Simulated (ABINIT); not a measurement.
A series of runs on BaTiO3 (P4mm).

```xyz
5
Lattice="3.9905 0.0000 0.0000 0.0000 3.9905 0.0000 0.0000 0.0000 4.0230" Properties=species:S:1:pos:R:3 pbc="T T T"
Ba    0.0000    0.0000    0.0000
Ti    1.9952    1.9952    2.1000
O     1.9952    1.9952    3.9385
O     1.9952    0.0000    1.9632
O     0.0000    1.9952    1.9632
```

The cell and positions come from the Crystallography Open Database and are kept as given unless a step says otherwise. Spin-orbit coupling is left out unless a run names it.

One G0W0 run on LDA (2×2×2 mesh, 120 bands, screening to 106.1 eV, Godby-Needs plasmon pole) corrected all points of the mesh. The rows give the lowest empty level at some of them and its correction, each set counted from its own valence top. Program: ABINIT 10.8.3.

```
              k point  LDA level (eV)  correction (eV)
                    Γ           1.765            1.666
(0.500, 0.000, 0.000)           2.271            1.702
(0.500, 0.000, 0.500)           3.576            1.727
(0.500, 0.500, 0.500)           4.232            1.698
```

Fit the values against the LDA level by a straight line and predict the withheld point, (0.000, 0.000, 0.500) (LDA level = 1.922). How good is the prediction?

Least squares: the means are x = 2.961 and y = 1.698 eV; Σ(x − x̄)(y − ȳ) = 0.05441 and Σ(x − x̄)² = 3.898, so the slope is 0.01396.

correction: 1.657 +0.01396 x eV, with an r.m.s. residual of 0.017 eV. It predicts 1.684 eV; the run gave 1.722 eV, a miss of +0.038 eV, 62 % of the range of the series. The form is too simple for this series.

A rigid shift has slope zero. Here the lowest empty band is stretched by 1.4 %, and over these points the correction spans 0.06 eV.

Limits: not at the basis limit; no spin-orbit coupling; coarse k mesh.

Measured cost of this study's runs, whether or not they are used above (ABINIT, LDA, BaTiO3, 5 atoms, cutoff 38 Ha), all on 4 MPI ranks of Arm Neoverse V2, shared host:

| run | k-mesh | bands | screening cutoff | frequencies | wall time |
| --- | --- | --- | --- | --- | --- |
| SCF | 6×6×6 | – | – | – | 63 s |
| states at fixed density | 2×2×2 | 132 | – | – | 38 s |
| screening | 2×2×2 | 120 | 3.9 Ha | plasmon pole | 16 s |
| G0W0 self-energy | 2×2×2 | 120 | 3.9 Ha | plasmon pole | 25 s |

Each time is that of one step. Some steps read the files of earlier runs, which need not all be listed here.

[Paths, hosts, dates, memory and timing lines, banners, echoed tables and standing remarks are left out of the program output.]

[Logs are printed without paths, hosts, clocks, repeated set-up lines and the standing remarks that a program may print on its own settings, such as how far it seeks lower states.]

[Runs of the session that timed out or met a known fault of the program may be left out.]

[Hosts, paths, dates, database ids (printed as entryN), source tags and the programs' standing remarks are cut or masked in the printed files.]

[G0W0 gaps are taken among the corrected bands and points alone; a level outside them can change the order at an edge.]

[Where the unnamed code stands beside ABINIT at settings called matched, ABINIT's density can come from a denser mesh and the files from another edition; pairs whose starting gaps differed by over 0.03 eV were left out, so agreement reads better than it is.]
